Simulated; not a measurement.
# GaS (layers cut from the bulk crystal): band gap by G0W0 on PBEsol, part 2 of 3

Aim: the quasiparticle gap of GaS (layers cut from the bulk crystal), starting from PBEsol.

PBEsol, then G0W0 on it, plane waves, PAW. Known limits of the many-body steps: finite bands, screening cutoff and k mesh; no spin-orbit coupling in G0W0; d shells not analysed; screening cutoff under 40 eV in some runs.

So far: The structure; Relaxation.

## 3. Bands along the symmetry lines

Levels along a band path and on the mesh show where this functional puts the band edges.

This step: DFT, PBEsol, plane waves, PAW; PAW set soft_1.

The cell differs from the one that the last finished run ended in (c 68.300 → 62.400 Å).

Input file input.yaml:

```yaml
crystal:
  lattice:
    - [3.546682713, 0.0, 0.0]
    - [-1.7733413565, 3.0715173286, 0.0]
    - [0.0, 0.0, 62.4]
  atoms:
    - { symbol: S, position: [0.7619484633, 0.2380515367, 0.3430951414] }
    - { symbol: Ga, position: [0.0952817967, 0.9047182033, 0.3605899108] }
    - { symbol: Ga, position: [0.0952817967, 0.9047182033, 0.3993450493] }
    - { symbol: S, position: [0.42861513, 0.57138487, 0.4167688374] }
    - { symbol: S, position: [0.0952817967, 0.9047182033, 0.4632250807] }
    - { symbol: Ga, position: [0.42861513, 0.57138487, 0.4806389071] }
    - { symbol: Ga, position: [0.42861513, 0.57138487, 0.5193610929] }
    - { symbol: S, position: [0.7619484633, 0.2380515367, 0.5367749193] }
    - { symbol: S, position: [0.42861513, 0.57138487, 0.5832311626] }
    - { symbol: Ga, position: [0.7619484633, 0.2380515367, 0.6006549507] }
    - { symbol: Ga, position: [0.7619484633, 0.2380515367, 0.6394100892] }
    - { symbol: S, position: [0.0952817967, 0.9047182033, 0.6569048586] }
  periodic: [true, true, false]
kpoints:
  mp_grid: { grid: [6, 6, 1] }
  band_path:
    path:
      - [0, 0, 0]
      - [0.5, 0, 0]
      - [0.3333333333333, 0.3333333333333, 0]
      - [0, 0, 0]
    npoints: 10
hamiltonian:
  xc: pbesol
  pseudopotentials: { kind: paw, paw: { folder: soft_1 }, xc_functional: pbe }
scf:
  occupations: { method: fermi_dirac, width: 0.02 }
  n_extra_bands: 8
output:
  eigenvalues: true
  forces: true
  stress: true
  write_density: true
  write_potential: true
  elf: true
  volumetric_format: npy
```

Launch:

```
$ dft run input.yaml --threads 4 --pin off --max-ram 17510MiB --backend cpu --events-out ev --progress --plain --runs-dir out
```

Numbers of over 12 decimals in the logs are rounded to 6 here.

The program printed:

```text
[...]
Crystal: 12 atoms, lattice volume = 679.767 Å³
Basis set: ecut = 420 eV, 13163 PW (Γ), exchange–correlation on 48×48×864 points (8 copies of the dense FFT grid, shifted against one another)
Bands: 65, of which v1, the nominal top of the filled ones, is band 57 counted from 1 (56 counted from 0)
Symmetry: 12 space group operations
[...]
k-points: 7 of 36
[...]
SCF iter   1: F=—  HF=-27777.508658 eV  |F-HF|=—  |Δ(HF+E_count)|=         —  Δρ=2.59e-2  dr2=4.72e0  ethr=3.10e-3  ⟨swp⟩=12.6  Hψ=2702  notcnv=0
[...]
SCF iter  11: F=-27776.318414 eV  HF=-27776.318414 eV  |F-HF|=8.16e-9  |Δ(HF+E_count)|=   1.82e-8  Δρ=8.86e-7  dr2=5.00e-9  ethr=8.77e-11  ⟨swp⟩=26.7  Hψ=5333  notcnv=0
SCF 1 converged in 11 iterations: F = -27776.318414 eV  dr2 = 5.00e-9
[...]
NSCF: frozen V_eff on 31 k-points
SCF converged after 11 iterations
Free energy (F): -27776.318414 eV
[...]
Internal energy: -27776.318414 eV  (E = F + TS)
E sigma→0 (E₀):  -27776.318414 eV
Fermi energy:    -4.808100 eV
[...]
--- Forces (eV/Å), atoms counted from 1 ---
  atom   1  S     -0.00000000    -0.00000000    -0.06110116
  atom   2  Ga     0.00000000    -0.00000000    -0.04433283
  atom   3  Ga     0.00000000     0.00000000    -0.02944307
  atom   4  S      0.00000000     0.00000000    -0.00623008
  atom   5  S      0.00000000    -0.00000000    -0.00015321
  atom   6  Ga     0.00000000    -0.00000000     0.01286617
  atom   7  Ga     0.00000000     0.00000000    -0.01286617
  atom   8  S      0.00000000     0.00000000     0.00015321
  atom   9  S      0.00000000    -0.00000000     0.00623008
  atom  10  Ga    -0.00000000    -0.00000000     0.02944307
  atom  11  Ga     0.00000000     0.00000000     0.04433283
  atom  12  S      0.00000000     0.00000000     0.06110116
  max |Σ_I F_I| component: 1.39e-17 eV/Å
--- 2D stress c σ (N/m, compression-positive) ---
        4.100907      -0.000000       0.000000
       -0.000000       4.100907       0.000000
        0.000000       0.000000       0.000000
  P = ½ c Tr σ = 4.1009 N/m
--- Band table (eV; the first three rows and the last of 7) ---
  k-point 0: bands = [... 53 lower, -6.9234, -6.8966, -6.3011, -5.6675, -3.7142, -3.4294, -3.1822, -2.6049, ... 4 higher]
  k-point 1: bands = [... 53 lower, -7.2704, -6.5575, -6.1682, -5.7877, -2.7857, -2.7008, -2.5967, -2.0249, ... 4 higher]
  k-point 2: bands = [... 53 lower, -7.8659, -6.7519, -6.6616, -6.5955, -3.7154, -3.4715, -3.2481, -2.9367, ... 4 higher]
  k-point 6: bands = [... 53 lower, -8.1952, -7.5739, -7.5739, -7.4937, -3.2447, -3.2447, -2.9515, -2.8665, ... 4 higher]
```

Wall time 19 s (4 threads of Arm Neoverse V2, shared host); peak memory 1.6 GiB.

The column dr2 measures how far the density is from self-consistency, as an energy; F and HF (Harris–Foulkes) agree once it is small.

Numbers from this step:

```yaml
filled_bands: 57
gap: 1.733 eV
valence_top_at: k = (0.033, 0.033, 0.000)
conduction_bottom_at: M
least_direct_gap: 1.953 eV
cell_height: 62.40 Å
thickness_between_outer_atoms: 19.58 Å
ionisation_potential_top_face: 5.660 eV
electron_affinity_top_face: 3.927 eV
```

Over mesh and path the gap is 1.733 eV, from k = (0.033, 0.033, 0.000) to k = (0.500, 0.000, 0.000). The least direct gap found is 1.953 eV, at k = Γ. On the 6×6×1 mesh alone the same run gives 1.740 eV, so that mesh misses an edge of PBEsol: 1.740 − 1.733 = +0.007 eV.

Electronic bands along the path, in eV, zero at the top of the highest nominally filled band:

| point | band 54 | band 55 | band 56 | band 57 | band 58 | band 59 | band 60 | band 61 |
| --- | --- | --- | --- | --- | --- | --- | --- | --- |
| Γ | -1.26 | -1.24 | -0.64 | -0.01 | 1.95 | 2.23 | 2.48 | 3.05 |
| halfway | -1.92 | -0.85 | -0.65 | -0.47 | 2.39 | 2.58 | 2.78 | 3.23 |
| M | -2.46 | -1.82 | -1.60 | -1.37 | 1.73 | 1.87 | 2.04 | 2.22 |
| halfway | -2.53 | -1.92 | -1.65 | -1.40 | 2.20 | 2.34 | 2.48 | 2.91 |
| K | -2.54 | -1.91 | -1.91 | -1.83 | 2.41 | 2.41 | 2.71 | 2.79 |
| halfway | -2.36 | -0.81 | -0.70 | -0.63 | 3.06 | 3.19 | 3.35 | 3.38 |
| Γ | -1.26 | -1.24 | -0.64 | -0.01 | 1.95 | 2.23 | 2.48 | 3.05 |

ELF in the ca plane at fractional y = 0.238, with atoms of S and Ga within 0.2 Å of it. It is the smooth field of the valence electrons, not physical close to the nuclei.

Ten even steps from '0' (0.00) to '9' (0.93), each cell a mean:
```
00000000000000136899768852100011111000001111
00000000000000247999205762000000000000000000
00000000000000247999315862000000000000000000
00000000000000135899878852100111221100001121
00000000000000012467887532222223555420024554
00000000000000000012343222443234687630157876
00000000000000000000112223454334788740158886
00000000000000000123454322343224677630147776
00000000000000013578888632222223454310024444
```
Columns run along c (16.0 Å, from fractional 0.22 to 0.48 of the cell), rows up along a (3.5 Å). Atoms in or near the plane, at fractional coordinates: S at (0.34, 0.76).

Valence density in the ca plane at fractional y = 0.238, with atoms of S and Ga within 0.2 Å of it. It is the smooth field of the valence electrons, not physical close to the nuclei.

Ten even steps from '0' (0.0 e/Å³) to '9' (1.1 e/Å³), each cell a mean:
```
00000000000000000037999521000000000000000000
00000000000000000149749621000000000000000000
00000000000000000149859621000000000000000000
00000000000000000026998421000000100000000000
00000000000000000012344311000112221100001222
00000000000000000000112221111123443210012344
00000000000000000000011221111234554210013455
00000000000000000000122221111123343100012343
00000000000000000012455321000011111000001121
```
Columns run along c (16.0 Å, from fractional 0.22 to 0.48 of the cell), rows up along a (3.5 Å). Atoms in or near the plane, at fractional coordinates: S at (0.34, 0.76).

## 4. G0W0 on the 6×6×1 mesh

G0W0 replaces the xc potential by a self-energy built once from the orbitals of the start. Levels are corrected in the window of bands that the input names, at points of the mesh.

This step: G0W0 on PBEsol, plane waves, PAW; PAW set soft_1.

Changes to input.yaml since step 3:

```diff
@@ -21,9 +21,2 @@
   mp_grid: { grid: [6, 6, 1] }
-  band_path:
-    path:
-      - [0, 0, 0]
-      - [0.5, 0, 0]
-      - [0.3333333333333, 0.3333333333333, 0]
-      - [0, 0, 0]
-    npoints: 10
 hamiltonian:
@@ -32,11 +25,9 @@
 scf:
-  occupations: { method: fermi_dirac, width: 0.02 }
-  n_extra_bands: 8
-output:
-  eigenvalues: true
-  forces: true
-  stress: true
-  write_density: true
-  write_potential: true
-  elf: true
-  volumetric_format: npy
+  occupations: { method: fixed }
+  convergence: { dr2_threshold: 1.0e-10 }
+gw:
+  n_empty_bands: 545
+  ecut_chi: 50.0
+  qp_bands: [v4, c4]
+  qp_kpoints: band_edges
+  screening: { model: contour_deformation }
```

The program printed:

```text
[...]
Crystal: 12 atoms, lattice volume = 679.767 Å³
Basis set: ecut = 420 eV, 13163 PW (Γ)
Bands: 69, of which v1, the nominal top of the filled ones, is band 57 counted from 1 (56 counted from 0)
Symmetry: 12 space group operations
[...]
k-points: 7 of 36
[...]
SCF iter   1: F=—  HF=-27777.504446 eV  |F-HF|=—  |Δ(HF+E_count)|=         —  Δρ=2.58e-2  dr2=4.65e0  ethr=3.10e-3  ⟨swp⟩=7.0  Hψ=2269  notcnv=0  defer=61
[...]
SCF iter  15: F=-27776.318474 eV  HF=-27776.318474 eV  |F-HF|=1.81e-9  |Δ(HF+E_count)|=  4.91e-10  Δρ=2.07e-8  dr2=6.18e-12  ethr=1.00e-12  ⟨swp⟩=3.6  Hψ=1247  notcnv=0
SCF 1 converged in 15 iterations: F = -27776.318474 eV  dr2 = 6.18e-12
[...]
G₀W₀ screening: q 1/7
[... further progress lines ...]
SCF converged after 15 iterations
Free energy (F): -27776.318474 eV
[...]
Internal energy: -27776.318474 eV  (E = F + TS)
E sigma→0 (E₀):  -27776.318474 eV
Fermi energy:    -5.667398 eV
[...]
--- Band table (eV; the first three rows and the last of 7) ---
  k-point 0: bands = [... 53 lower, -6.9233, -6.8965, -6.3010, -5.6674, -3.7140, -3.4293, -3.1821, -2.6048, ... 8 higher]
  k-point 1: bands = [... 53 lower, -7.2703, -6.5574, -6.1681, -5.7876, -2.7856, -2.7006, -2.5965, -2.0248, ... 8 higher]
  k-point 2: bands = [... 53 lower, -7.8658, -6.7518, -6.6615, -6.5954, -3.7153, -3.4714, -3.2480, -2.9366, ... 8 higher]
  k-point 6: bands = [... 53 lower, -8.1951, -7.5738, -7.5738, -7.4936, -3.2446, -3.2446, -2.9514, -2.8664, ... 8 higher]
  ° read free of the cell's end (the report's vacuum.weakly_bound_levels)
--- G₀W₀: contour deformation, 6 samples at zero and on the imaginary axis and 2 off it, 36 q-points, 545 empty bands' worth ---
  eigenvalues of the whole cell's RPA ε∞ on this k-mesh (on a slab, of 1 + 4πα/V) = 1.2982, 3.2631, 3.2631; static W/v taken at q = 0 is 0.400944
  bands read: the sum over 602 bands ends inside a degenerate multiplet in 2 slots, whose members it reads at an even weight; the widest, k=0: bands 602 to 603 (counted from 1) at 1/2 each
  gw.qp_kpoints: band_edges: 7 of 7 stored k-points solved, in 1 pass; an edge of the gap read off the rows below is read off those points alone
    ik  band        ε_KS         Σx   Σc(E_QP)       V_xc       Z   E_QP_lin       E_QP  E_QP is
     0    54     -6.9233   -19.3618     2.2620   -16.7407  0.7647    -7.2842    -7.2824  root
     0    55     -6.8965   -16.5021     1.9431   -14.0646  0.7612    -7.3955    -7.3909  root
     0    56     -6.3010   -16.7214     1.7397   -14.5558  0.7665    -6.7295    -6.7269  root
     0    57     -5.6674   -17.1391     1.5869   -15.2842  0.7721    -5.9362    -5.9354  root
     0    58     -3.7140   -10.4085    -3.4877   -14.8299  0.7917    -2.7697    -2.7803  root
     0    59     -3.4293   -10.4292    -3.4688   -14.8845  0.7870    -2.4295    -2.4428  root
     0    60     -3.1821   -10.3652    -3.6214   -14.9899  0.7857    -2.1649    -2.1789  root
     0    61     -2.6048    -8.8042    -3.9000   -13.6697  0.7922    -1.6258    -1.6393  root
     1    54     -7.2703   -19.1370     2.3420   -16.4113  0.7624    -7.6563    -7.6541  root
     1    55     -6.5574   -16.6605     1.8838   -14.3213  0.7660    -7.0158    -7.0127  root
     1    56     -6.1681   -17.0404     1.8137   -14.8132  0.7671    -6.5839    -6.5815  root
     1    57     -5.7876   -17.4605     1.7494   -15.3927  0.7705    -6.1071    -6.1059  root
     1    58     -2.7856    -9.6214    -3.7075   -14.3007  0.7855    -1.7999    -1.8138  root
     1    59     -2.7006    -9.6470    -3.7012   -14.3549  0.7827    -1.6779    -1.6940  root
     1    60     -2.5965    -9.8366    -3.7654   -14.6276  0.7814    -1.5542    -1.5710  root
     1    61     -2.0248    -9.0606    -3.9176   -13.9851  0.7788    -0.9998    -1.0181  root
     2    54     -7.8658   -18.8622     2.5079   -15.9268  0.7571    -8.2964    -8.2933  root
     2    55     -6.7518   -16.6961     1.8630   -14.4308  0.7662    -7.1566    -7.1542  root
     2    56     -6.6615   -16.8812     1.8711   -14.5841  0.7646    -7.0902    -7.0874  root
     2    57     -6.5954   -17.0977     1.9140   -14.7872  0.7657    -6.9940    -6.9918  root
     2    58     -3.7153    -7.9389    -3.4415   -12.0335  0.7955    -3.0571    -3.0623  root
     2    59     -3.4714    -8.3163    -3.4384   -12.4915  0.7909    -2.7274    -2.7347  root
     2    60     -3.2480    -9.0675    -3.5200   -13.4438  0.7877    -2.3816    -2.3918  root
     2    61     -2.9366    -8.5346    -3.5766   -12.9376  0.7866    -2.1001    -2.1102  root
     3    54     -8.1233   -18.7644     2.5841   -15.7366  0.7544    -8.5705    -8.5669  root
     3    55     -7.4815   -16.7348     2.2309   -14.0496  0.7542    -7.9396    -7.9358  root
     3    56     -7.2579   -16.7600     2.0817   -14.2132  0.7576    -7.7267    -7.7229  root
     3    57     -7.0334   -16.9236     1.9951   -14.5161  0.7634    -7.4484    -7.4458  root
     3    58     -3.9269    -8.1773    -3.2967   -12.0000  0.7941    -3.3978    -3.4010  root
     3    59     -3.7873    -9.2761    -3.4189   -13.6058  0.7930    -2.8665    -2.8765  root
     3    60     -3.6182    -8.6644    -3.3130   -12.6130  0.7888    -2.9774    -2.9827  root
     3    61     -3.4359    -9.0441    -3.4724   -13.4376  0.7886    -2.5031    -2.5150  root
     4    54     -8.0219   -18.0241     2.7109   -14.8418  0.7390    -8.4974    -8.4933  root
     4    55     -6.4683   -16.9323     1.8517   -14.6709  0.7677    -6.8803    -6.8780  root
     4    56     -6.3644   -17.1645     1.8719   -14.8825  0.7658    -6.7769    -6.7745  root
     4    57     -6.2937   -17.3287     1.8878   -15.0738  0.7673    -6.6626    -6.6608  root
     4    58     -2.5982    -8.2659    -3.6275   -12.6191  0.7856    -1.8645    -1.8726  root
     4    59     -2.4664    -8.3990    -3.6282   -12.7978  0.7820    -1.6857    -1.6958  root
     4    60     -2.3083    -8.6873    -3.6812   -13.1523  0.7797    -1.5139    -1.5246  root
     4    61     -2.2756   -10.3500    -3.7950   -15.2425  0.7743    -1.1568    -1.1781  root
[...]
5    58     -3.3124    -8.0824    -3.4341   -12.1018  0.7899    -2.7226    -2.7271  root
     5    59     -3.1736    -8.0963    -3.4236   -12.1618  0.7867    -2.5259    -2.5318  root
     5    60     -3.0354    -8.3549    -3.4725   -12.5224  0.7858    -2.3336    -2.3404  root
     5    61     -2.7179    -9.7664    -3.6130   -14.3229  0.7820    -1.7609    -1.7745  root
     6    54     -8.1951   -17.7870     2.8420   -14.3821  0.7252    -8.7664    -8.7580  root
     6    55     -7.5738   -16.3277     1.9410   -13.9250  0.7647    -8.0391    -8.0356  root
     6    56     -7.5738   -16.3277     1.9410   -13.9250  0.7647    -8.0391    -8.0356  root
     6    57     -7.4936   -16.5397     1.9799   -14.1395  0.7668    -7.9167    -7.9140  root
     6    58     -3.2446    -7.1077    -3.4929   -11.1537  0.7924    -2.6876    -2.6916  root
     6    59     -3.2446    -7.1077    -3.4929   -11.1537  0.7924    -2.6876    -2.6916  root
     6    60     -2.9514    -7.6192    -3.5232   -11.7827  0.7861    -2.3050    -2.3111  root
     6    61     -2.8664    -7.5087    -3.5126   -11.6419  0.7840    -2.2399    -2.2459  root
```

It took 14 min on 4 threads; peak memory 5.8 GiB; 53 min of CPU time.

Numbers from this step:

```yaml
bands_summed: 602
plane_waves_in_the_screening_matrix: 515
q_points_in_the_mesh: 36
g0w0_gap_over_the_corrected_points: 2.534 eV
k_of_the_valence_top: 0, 0, 0
k_of_the_conduction_bottom: 0, -0.5, 0
starting_gap_on_the_mesh: 1.740 eV
z_at_the_valence_top: 0.7721
z_at_the_conduction_bottom: 0.7941
least_direct_g0w0_gap_over_the_corrected_points: 3.155 eV
```

Over all 7 irreducible mesh points the G0W0 gap is 2.534 eV, from k = Γ to k = (0.000, -0.500, 0.000). The PBEsol gap of this run on the mesh is 1.740 eV. The two states that bound the G0W0 gap lie that far apart at the start, so the correction of the gap is 2.534 − 1.740 = +0.794 eV.

Labels follow the order of the start: v1 is the top filled band, c1 the lowest empty one; levels that stay degenerate share a row, the window can cut a multiplet, doubted levels are not marked in this list, bands outside the window were not corrected, and the list may be a part of the corrected levels. The levels before and after the correction (eV, zero at the valence-band top of each column):

|  | conduction bottom | valence top |
| --- | --- | --- |
| Kohn-Sham | 1.74 | 0.00 |
| G0W0 | 2.53 | 0.00 |

|  | level | occupation | energy (eV) |
| --- | --- | --- | --- |
| Kohn-Sham | Γ v3 | 2 | -1.229 |
| Kohn-Sham | Γ v2 | 2 | -0.634 |
| Kohn-Sham | Γ v1 | 2 | 0.000 |
| Kohn-Sham | Γ c1 | 0 | 1.953 |
| Kohn-Sham | Γ c2 | 0 | 2.238 |
| Kohn-Sham | Γ c3 | 0 | 2.485 |
| Kohn-Sham | (0 -0.5 0) v3 | 2 | -1.814 |
| Kohn-Sham | (0 -0.5 0) v2 | 2 | -1.590 |
| Kohn-Sham | (0 -0.5 0) v1 | 2 | -1.366 |
| Kohn-Sham | (0 -0.5 0) c1 | 0 | 1.740 |
| Kohn-Sham | (0 -0.5 0) c2 | 0 | 1.880 |
| Kohn-Sham | (0 -0.5 0) c3 | 0 | 2.049 |
| G0W0 | Γ v3 | 2 | -1.456 |
| G0W0 | Γ v2 | 2 | -0.791 |
| G0W0 | Γ v1 | 2 | 0.000 |
| G0W0 | Γ c1 | 0 | 3.155 |
| G0W0 | Γ c2 | 0 | 3.493 |
| G0W0 | Γ c3 | 0 | 3.756 |
| G0W0 | (0 -0.5 0) v3 | 2 | -2.000 |
| G0W0 | (0 -0.5 0) v2 | 2 | -1.788 |
| G0W0 | (0 -0.5 0) v1 | 2 | -1.510 |
| G0W0 | (0 -0.5 0) c1 | 0 | 2.534 |
| G0W0 | (0 -0.5 0) c2 | 0 | 3.059 |
| G0W0 | (0 -0.5 0) c3 | 0 | 2.953 |

The parts of the quasiparticle energy for the two states that bound the G0W0 gap, in eV on the run's own scale (QP = start + Σx + Σc − Vxc, with Σc at the quasiparticle energy):

| edge | k | band | start | Σx | Σc | Vxc | Z | QP |
| --- | --- | --- | --- | --- | --- | --- | --- | --- |
| valence top | Γ | 57 | −5.667 | −17.139 | 1.587 | −15.284 | 0.772 | −5.935 |
| conduction bottom | (0.000, -0.500, 0.000) | 58 | −3.927 | −8.177 | −3.297 | −12.000 | 0.794 | −3.401 |

[end of part 2 of 3]

[Paths, hosts, dates, memory and timing lines, banners, echoed tables and standing remarks are left out of the program output.]

[Logs are printed without paths, hosts, clocks, repeated set-up lines and the standing remarks that a program may print on its own settings, such as how far it seeks lower states.]

[Runs of the session that timed out or met a known fault of the program may be left out.]

[Cells called generated may have been cut or substituted from an entry of the Crystallography Open Database or the Materials Project.]

[Hosts, paths, dates, database ids (printed as entryN), source tags and the programs' standing remarks are cut or masked in the printed files.]
